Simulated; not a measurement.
## GaAs (F-43m): stress along the axis against strain, fitted and tested on a withheld row

System: GaAs (F-43m), 1 Ga and 1 As in the cell. From the study “GaAs (F-43m): modes against uniaxial strain along [110]”.

Method: DFT PBE, scalar-relativistic, plane waves, PAW; PAW set soft_1. Settings shared by all rows: cutoff 420 eV, 12×12×12 k-mesh, Gaussian occupations, smearing width 0.02 eV. Only the zone centre was solved, so an instability at another wavevector cannot show here.

Stress is positive in compression; energies are extrapolated to zero smearing, and E0 is that at rest; the edges not held and the atoms are relaxed in each cell; all runs use 12×12×12 k points and Gaussian smearing of 0.02 eV.

Computed values, one withheld:

| strain (%) | stress along the axis (GPa) |
| --- | --- |
| -4 | 4.641 |
| -3 | 3.392 |
| -2 | 2.204 |
| -1 | 1.073 |
| 0 | 0.001 |
| 1 | -1.010 |
| 2 | -1.954 |
| 3 | -2.853 |
| 4 | ? |

Q: Fit the rows given and predict the stress along the axis at strain = 4 %.

**Law.** Hooke's law makes the stress proportional to the strain at first, and higher-order elasticity bends the line, so a cubic is fitted; stress is positive in compression. In symbols, σ = c0 + c1 x + c2 x² + c3 x³, x in %, with stress along the axis in GPa.

**Fit.** Least squares on 8 rows gives c0 = 0.0029091, c1 = -1.04019, c2 = 0.029721 and c3 = -3.5354e-5.

```csv
strain (%),computed,fit,computed − fit
-4,4.641,4.6415,-0.0005
-3,3.392,3.3919,0.0001
-2,2.204,2.2025,0.0015
-1,1.073,1.0729,0.0001
0,0.001,0.0029,-0.0019
1,-1.010,-1.0076,-0.0024
2,-1.954,-1.9589,0.0049
3,-2.853,-2.8511,-0.0019
```

The slope at zero strain gives a Young’s modulus of −100 c1 = 104 GPa along [110].

**Prediction.** At strain = 4 % the law predicts -3.6846 GPa. The computed value is -3.703 GPa, 0.0184 below the prediction (0.5 % of it). The row lies beyond the fitted rows, so this is an extrapolation. The miss is 8.3 times the rms residual of the fit, 0.0022.

Wall times in the study that this comes from, which may hold more runs than are used here (PBE, GaAs, 2 atoms, k-mesh 12×12×12, cutoff 420 eV), all on 4 threads of Arm Neoverse V1, shared host:

| run | runs | wall time |
| --- | --- | --- |
| cell relaxation | 10 | 4.2 to 25 s each |
| DFPT phonons | 9 | 13 to 58 s each |

[Logs are printed without paths, hosts, clocks, repeated set-up lines and the standing remarks that a program may print on its own settings, such as how far it seeks lower states.]

[Hosts, paths, dates, database ids (printed as entryN), source tags and the programs' standing remarks are cut or masked in the printed files.]
